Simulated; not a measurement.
**Bands by layer and vacuum level of monolayer T-PtSe2, strain +3 %**

The cell holds 3 atoms: 2 Se and 1 Pt. Its edges and angles: a = 3.836 Å, b = 3.836 Å, c = 17.531 Å, α = 90.0°, β = 90.0°, γ = 120.0°. It derives from PtSe2. How the cell was made: sheets cut from a layered crystal; 1 sheet; biaxial strain (%): 3.; then relaxed. Regions: L1, 1 atom (1 Se); L2, 1 atom (1 Pt); L3, 1 atom (1 Se). Vacuum lies along c.

* method: DFT, PBEsol, plane-wave PAW, scalar-relativistic; PAW set soft_1
* program: unnamed code
* settings of one run: cutoff 420 eV, 12×12×1 k-mesh, Fermi-Dirac occupations, smearing width 0.02 eV, photon energies (21.2, 40.8, 1486.7, 9251.7) eV, gaussian fwhm 0.45 eV, lorentzian fwhm at zero 0.1 eV, sample temperature 300 K, light linear, analyser angle 10 deg from the beam (unpolarised) or the polarisation (linear), emission gaussian fwhm 0.5 eV, DOS method Gaussian, spectral half width 0.08 eV, supercell matrix ([1, 0, 0], [0, 1, 0], [0, 0, 1]), primitive lattice ([3.83572, 0.0, 0.0], [-1.91786, 3.321831, 0.0], [0.0, 0.0, 17.531]) Å, paw, PAW set soft 1
* cost: 3 runs, 10 s in all on 4 threads of Intel Xeon Platinum 8375C at 2.90GHz (Ice Lake), shared host (the runs of this entry)
* notes: Spin–orbit coupling is left out, which matters for the heavy atoms here. The affinity uses the Kohn–Sham gap, which is too small, so the true affinity is lower and the true ionisation potential usually higher.
* ionisation potential: 5.62 eV
* electron affinity (Kohn–Sham): 4.51 eV

The valence top of monolayer T-PtSe2, strain +3 % lies 5.62 eV below the vacuum and the lowest empty level 4.51 eV. The gap on the path is indirect, from a point between K and Γ to a point between Γ and M.

[Hosts, paths, dates, database ids (printed as entryN), source tags and the programs' standing remarks are cut or masked in the printed files.]

[Maps of the electrostatic potential energy from the program leave out the sawtooth potential of an applied field or a dipole correction, so their vacuum need not be flat; work functions include it.]
